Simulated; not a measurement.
# Sn_Ca (+2) in a 54-atom cell of CaO (Fm-3m), part 2 of 2

How does the lattice of CaO (Fm-3m) respond to Sn_Ca at charge +2, and which states lie at the filling edge? The model is a cell of 54 host atoms with 1 Ca taken out and 1 Sn put in.

Plane-wave PAW DFT, r2SCAN; relaxation and single points of a defect supercell at fixed charge in a uniform background.

So far: Set-up; Geometry, r2SCAN.

## (3) Single point

Level of this step: plane-wave PAW DFT, r2SCAN; single point of a charged defect supercell on the structure relaxed with r2SCAN; PAW set soft_1.

Defect states can disperse in a cell of this size, so the energy is taken again at a 2×2×2 shifted mesh, on the relaxed structure. This run also reports how far each state near the gap is spread.

The sampling is now a 2×2×2 shifted mesh.

File qp2.point/input.yaml:

```yaml
crystal:
  checkpoint: "../qp2.relax.run"
  host: checkpoint
total_charge: 2
basis:
  ecutwfc: 500
  xc_grid: 2
hamiltonian:
  xc: r2scan
  pseudopotentials: { kind: paw, paw: { folder: soft_1 } }
kpoints:
  mp_grid: { grid: [2, 2, 2], shift: [0.5, 0.5, 0.5] }
scf:
  occupations: { method: fermi_dirac, width: 0.01 }
  max_iter: 100
output:
  forces: true
  eigenvalues: true
  charged_corrections:
    epsilon: 3.85
    static_epsilon: 16.67
    defect_position: [0.666667, 0.666667, 0.333333]
  eigenstates: { localisation: true }
  populations: true
  band_densities: [{ bands: [v1, v1] }, { bands: [c1, c1] }]
  write_density: true
  write_potential: true
  volumetric_format: npy
checkpoint:
  read: "../qp2.relax.run"
  write: "../qp2.point.run"
  compress: false
  write_wavefunctions: false
  write_every: 100000
```

Started as:

```console
> dft run input.yaml --threads 4 --pin off --max-ram 15073MiB --backend cpu --events-out ev --progress --plain --runs-dir out
```

Numbers of over 12 decimals in the logs are rounded to 6 here.

Output:

```text
[...]
crystal.checkpoint: the structure is that of <dir>, a `relax` run, at its step 5: its result, under r2scan at a charge of 2 e; 54 atoms read, 0 with a starting moment; crystal.structure_sha256 for this input is
[...]
Crystal: 54 atoms, lattice volume = 744.345 Å³
Basis set: ecut = 500 eV, 18883 PW (Γ), exchange–correlation on 150×150×150 points (8 copies of the dense FFT grid, shifted against one another)
Bands: 271, of which v1, the nominal top of the filled ones, is band 217 counted from 1 (216 counted from 0)
Symmetry: 1 space group operations
[...]
k-points: 4 of 8 (time reversal used)
[...]
SCF iter   6: F=-68873.234105 eV  HF=-68873.234105 eV  |F-HF|=1.28e-9  |Δ(HF+E_count)|=   1.12e-7  Δρ=1.53e-6  dr2=1.32e-8  dr2_τ=1.73e-9  ethr=2.30e-11  ⟨swp⟩=19.2  Hψ=8714  notcnv=0
SCF 1 converged in 6 iterations: F = -68873.234105 eV  dr2 = 1.32e-8
[...]
SCF converged after 6 iterations
Free energy (F): -68873.234105 eV
[...]
Internal energy: -68873.234105 eV  (E = F + TS)
E sigma→0 (E₀):  -68873.234105 eV
Fermi energy:    9.560834 eV
[...]
--- Forces (eV/Å), atoms counted from 1 ---
  atom   1  Ca     0.00672645     0.00720954     0.00230628
  atom   2  O      0.00117945     0.00168707     0.00039032
  [... 18 atoms left out ...]
  atom  21  Ca    -0.00561317     0.00544762     0.00103159
  [... 6 atoms left out ...]
  atom  28  O      0.00343825     0.00432092    -0.02204496
  [... 3 atoms left out ...]
  atom  32  O      0.00214877    -0.02205431     0.00397860
  atom  33  Ca     0.00403512     0.00350319     0.00464879
  atom  34  O      0.02173754    -0.00208989    -0.00284408
  atom  35  Ca    -0.00532365     0.00141643     0.00628737
  [... 8 atoms left out ...]
  atom  44  O     -0.02331147     0.00303429     0.00419322
  [... 1 atom left out ...]
  atom  46  O     -0.00272941     0.02311351    -0.00354472
  [... 3 atoms left out ...]
  atom  50  O     -0.00381348    -0.00264418     0.02278792
  atom  51  Sn    -0.00018844     0.00041823     0.00187402
  [... 3 atoms left out ...]
  max |Σ_I F_I| component: 4.66e-2 eV/Å
--- Charged-cell corrections in eV (Makov–Payne, q = +2.000 e, ε = 3.850 of the electrons, 16.670 with the ions) ---
[...]
E_corr1          = +2.383980  (monopole, q²α_M/2εL)
  F Makov-Payne    = n/a  (the rows are of the electrons' constant alone; dft place-levels tells what screens the charge)
[...]
--- Band table (eV) ---
[...]
[... further k-points left out ...]
--- Löwdin populations: 54 sites ---
  site symbol       q [e]
     0     Ca      8.3268
     1      O      7.3584
  [... 18 atoms left out ...]
    20     Ca      8.3257
  [... 6 atoms left out ...]
    27      O      7.1801
  [... 3 atoms left out ...]
    31      O      7.1801
    32     Ca      8.3257
    33      O      7.1801
    34     Ca      8.3257
  [... 8 atoms left out ...]
    43      O      7.1801
  [... 1 atom left out ...]
    45      O      7.1801
  [... 3 atoms left out ...]
    49      O      7.1802
    50     Sn     12.4538
  [... 3 atoms left out ...]
  spilling = 0.017031 (of n_electrons = 434.000000)
--- Band densities, each state counted as filled ---
  window                                       electrons  max residual (eV)  cut levels
  bands: [v1, v1]                               2.000000             1.8e-9           1
  bands: [c1, c1]                               2.000000             4.0e-4           0
```

The job ended after 2.1 min (4 threads of Arm Neoverse V1, shared host; peak memory 4.7 GiB).

In the SCF lines HF is the Harris–Foulkes energy and dr2 the Hartree energy of the density residual, in eV; the loop may stop once dr2 is under the threshold and the program's other checks hold. Hψ counts applications of the Hamiltonian.

Under r2SCAN at a 2×2×2 shifted mesh the largest force component on this structure is 0.02 eV/Å.

States next to the filling edge at the first k-point, on the run's own zero (eigenstates.tsv). The participation number counts the atoms that a state is spread over, of 54; bands count from 0.

```tsv
spin	band	energy (eV)	occupation	participation	largest share on	share
both	211	7.256	2.00	17.9	O26	0.11
both	212	7.256	2.00	17.9	O52	0.11
both	213	7.263	2.00	18.0	O30	0.08
both	214	7.365	2.00	21.5	O26	0.07
both	215	7.502	2.00	22.0	O26	0.06
both	216	7.502	2.00	22.0	O26	0.06
both	217	11.613	0.00	11.3	Sn51	0.24
both	218	12.303	0.00	42.4	Ca7	0.04
both	219	12.303	0.00	42.4	Ca1	0.04
both	220	12.358	0.00	42.6	Ca7	0.04
both	221	12.745	0.00	43.5	Ca1	0.03
```

Under r2SCAN at the first k-point of a 2×2×2 shifted mesh, the highest filled state is spread over 22 of 54 atoms, and the lowest empty one, 4.11 eV above it, is spread over 11 of 54 atoms.

Löwdin populations of the atoms near the centre, and their excess over far atoms of the same element, which can also hold differences between inequivalent host sites (the log counts sites from 0):

```tsv
atom	distance from the centre (Å)	electrons	excess
Sn51	0.01	12.454	-
O28	2.15	7.180	-0.178
O32	2.15	7.180	-0.178
O34	2.15	7.180	-0.178
O44	2.15	7.180	-0.178
O46	2.16	7.180	-0.178
O50	2.16	7.180	-0.178
Ca33	3.40	8.326	-0.006
```

Smooth density of the highest filled band in the ac plane at fractional y = 0.667, through the centre, with atoms of Ca and Sn within 0.45 Å of it.

Values in units of 1e-3 Å⁻³, 13 rows by 16 columns, each cell a mean:
```
0.9 0.5 0.4 0.5 0.3 1.0 1.2 0.2 0.3 0.3 0.4 1.1 0.5 1.0 1.0 0.5
0.3 0.3 0.2 0.7 0.6 0.3 0.5 0.2 0.4 0.5 0.2 0.3 0.2 0.6 1.4 0.7
0.3 0.7 0.4 0.1 0.4 0.3 1.1 1.2 0.3 0.3 0.2 0.3 0.5 0.2 0.4 0.5
0.6 0.4 0.5 0.3 0.6 0.8 0.5 1.2 0.8 0.6 0.9 0.3 0.3 0.3 0.4 1.4
1.6 0.6 0.5 0.5 0.6 0.7 0.3 0.2 0.3 0.2 0.6 0.9 0.3 0.5 0.5 0.8
0.5 0.3 0.5 1.4 1.1 0.3 0.1 0.1 0.2 0.2 0.1 0.2 0.2 0.9 1.5 0.7
0.2 0.4 0.2 0.5 0.9 0.4 0.2 0.2 0.1 0.2 0.1 0.1 0.1 0.2 0.8 0.7
0.3 0.4 0.4 0.2 0.7 0.4 0.1 0.3 0.2 0.0 0.0 0.0 0.1 0.1 0.1 0.6
0.8 0.3 0.2 0.2 0.5 0.9 0.3 0.1 0.1 0.0 0.1 0.1 0.0 0.1 0.1 0.5
0.7 0.5 0.3 0.4 0.3 0.5 0.4 0.1 0.1 0.1 0.0 0.0 0.0 0.2 0.2 0.1
0.6 0.8 0.2 0.4 0.4 0.3 0.7 0.5 0.1 0.1 0.1 0.1 0.2 0.1 0.2 0.2
0.6 1.5 1.1 0.3 0.4 0.4 1.1 1.5 0.6 0.1 0.1 0.1 0.3 0.2 0.1 0.2
0.7 0.5 0.6 0.4 1.1 1.4 0.5 0.6 0.5 0.5 0.8 0.3 0.1 0.2 0.2 0.4
```
Columns run along a (10.2 Å), rows up along c (10.2 Å). Atoms in or near the plane, at fractional coordinates: Ca at (0.00, 0.00), Ca at (0.00, 0.33), Ca at (0.00, 0.67), Ca at (0.33, 0.00), Ca at (0.33, 0.33), Ca at (0.33, 0.67), Ca at (0.67, 0.00), Sn at (0.67, 0.33), Ca at (0.67, 0.67).

Smooth density of the lowest empty band in the ac plane at fractional y = 0.667, through the centre, with atoms of Ca and Sn within 0.45 Å of it.

Values in units of 1e-2 Å⁻³, 13 rows by 16 columns, each cell a mean:
```
 0.2  0.1  0.0  0.0  0.0  0.0  0.0  0.0  0.0  0.0  0.2  0.2  0.0  0.1  0.1  0.1
 0.0  0.0  0.0  0.0  0.0  0.0  0.0  0.0  0.0  0.0  0.0  0.0  0.0  0.0  0.1  0.0
 0.0  0.0  0.0  0.0  0.0  0.0  0.1  0.1  0.0  0.0  0.0  0.0  0.0  0.0  0.0  0.0
 0.0  0.0  0.0  0.0  0.2  0.1  0.1  0.1  0.1  0.0  0.2  0.1  0.0  0.0  0.0  0.0
 0.0  0.0  0.0  0.0  0.1  0.4  0.4  0.0  0.0  0.0  0.5  0.3  0.0  0.0  0.0  0.0
 0.0  0.0  0.0  0.1  0.1  0.1  0.2  0.0  0.0  0.0  0.1  0.1  0.0  0.1  0.1  0.0
 0.0  0.0  0.0  0.0  0.1  0.1  0.0  0.1  1.0  2.2  1.7  0.4  0.0  0.1  0.1  0.0
 0.0  0.0  0.0  0.0  0.1  0.1  0.0  0.2  2.9  8.4  7.1  5.6  1.0  0.0  0.0  0.1
 0.3  0.2  0.0  0.0  0.2  0.4  0.4  0.1  1.8  7.8 -2.0  2.8  6.0  0.6  0.1  0.6
 0.1  0.0  0.0  0.0  0.0  0.1  0.1  0.0  0.2  2.6  6.9  7.1  7.6  1.4  0.0  0.1
 0.1  0.1  0.0  0.0  0.0  0.0  0.1  0.1  0.0  0.1  0.9  2.6  2.4  0.7  0.0  0.0
 0.1  0.1  0.1  0.0  0.0  0.0  0.0  0.1  0.1  0.0  0.1  0.1  0.1  0.0  0.1  0.1
 0.2  0.0  0.0  0.0  0.0  0.0  0.0  0.0  0.0  0.0  0.5  0.3  0.0  0.0  0.1  0.6
```
Columns run along a (10.2 Å), rows up along c (10.2 Å). Atoms in or near the plane, at fractional coordinates: Ca at (0.00, 0.00), Ca at (0.00, 0.33), Ca at (0.00, 0.67), Ca at (0.33, 0.00), Ca at (0.33, 0.33), Ca at (0.33, 0.67), Ca at (0.67, 0.00), Sn at (0.67, 0.33), Ca at (0.67, 0.67).

Electrostatic potential energy in the ac plane at fractional y = 0.667, through the centre, with atoms of Ca and Sn within 0.45 Å of it. With pseudopotentials it is smooth inside the atoms' cores, unlike the true potential.

Ten even steps from '0' (-57 eV) to '9' (12 eV), each cell a mean:
```
00489998510168999730037999962
54589999864468999985457999997
88889999998889999999888999999
99999999999999999999999999999
99999999999999999999999999999
89999987678999998767899999877
36899986224799998422589999742
02699996100389998500058999730
00489998510268999741037999962
54689999865578999986457999997
88899999998889999999888999999
99999999999999999999999999999
99999999999999999889999999999
89999987678999997656899999877
36899986224799996577579999742
02699986100489997599957999740
00489998510269999669966899972
54589999864478999975656899997
88899999998889999998778999999
99999999999999999999999999999
99999999999999999999999999999
89999987778999998777999999877
36899986224799998522589999742
02699996100379998500158999730
```
Columns run along a (10.2 Å; values clipped at the 3rd and 97th percentile), rows up along c (10.2 Å). Atoms in or near the plane, at fractional coordinates: Ca at (0.00, 0.00), Ca at (0.00, 0.33), Ca at (0.00, 0.67), Ca at (0.33, 0.00), Ca at (0.33, 0.33), Ca at (0.33, 0.67), Ca at (0.67, 0.00), Sn at (0.67, 0.33), Ca at (0.67, 0.67).

From the caveats of place-levels on the r2SCAN run of this state at a 2×2×2 shifted mesh, each cut to its opening words:

- charge +2: it parts from the run at its places by a charge that spreads by about 2.7 Å along one vector (1.4 Å or more is wide), by its potential at epsilon 3.85, taken [...]
- charge +2: its alignment with the host at atomic sites is doubtful: the cell is too small to show whether the defect's potential has decayed: take a larger one

## (4) Summary of results

| Quantity | Value |
| --- | --- |
| charge | +2 |
| total moment | none, the run has no spin polarisation |
| energy gained in the first finished relaxation of this state as set up | 3.05 eV, from the randomly displaced start |
| largest displacement from the ideal sites | 0.25 Å |
| neighbours of Sn51 | O 2.15, O 2.15, O 2.15, O 2.15, O 2.15, O 2.15 Å |
| move of Sn51 off its site | 0.00 Å |
| highest filled state at the first k-point | spread over 22 of 54 atoms |
| lowest empty state at the first k-point | 4.11 eV above it, spread over 11 of 54 atoms |

What this shows: At charge +2 the cell relaxes by 3.05 eV from its start (a figure that depends in part on that start) in its first finished relaxation; after the last one (r2SCAN) atoms stand up to 0.25 Å from the ideal sites; at the first k-point the highest filled state is spread over 22 of 54 atoms and the lowest empty one lies 4.11 eV above it. place-levels (r2SCAN) holds charge +2 at 0 μB, and puts (+2/+1) at 2.85 eV (no change of the lowest state) above the valence top, with a gap of 4.20 eV. The energy fell by 3.049 eV from the randomly displaced start; against the sites as typed, O46 ends farthest off, by 0.25 Å, once the mean shift is taken out. Against a neutral run at the same places, place-levels reads the difference in charge as wide (2.75 Å where it is widest against the cell, wide from 1.44 Å); the carrier so read can be that of either run. Limits: r2SCAN makes the gap too small and tends to spread out bound carriers; spin–orbit coupling, which can matter with heavy atoms, is left out.

[Logs are printed without paths, hosts, clocks, repeated set-up lines and the standing remarks that a program may print on its own settings, such as how far it seeks lower states.]

[Hosts, paths, dates, database ids (printed as entryN), source tags and the programs' standing remarks are cut or masked in the printed files.]

[A defect's name tells the site on which it was built; relaxed atoms can leave that site.]

[For some hosts the program warned that the k-mesh of the response run may be too coarse for force constants and the static dielectric constant; such warnings are not shown here.]
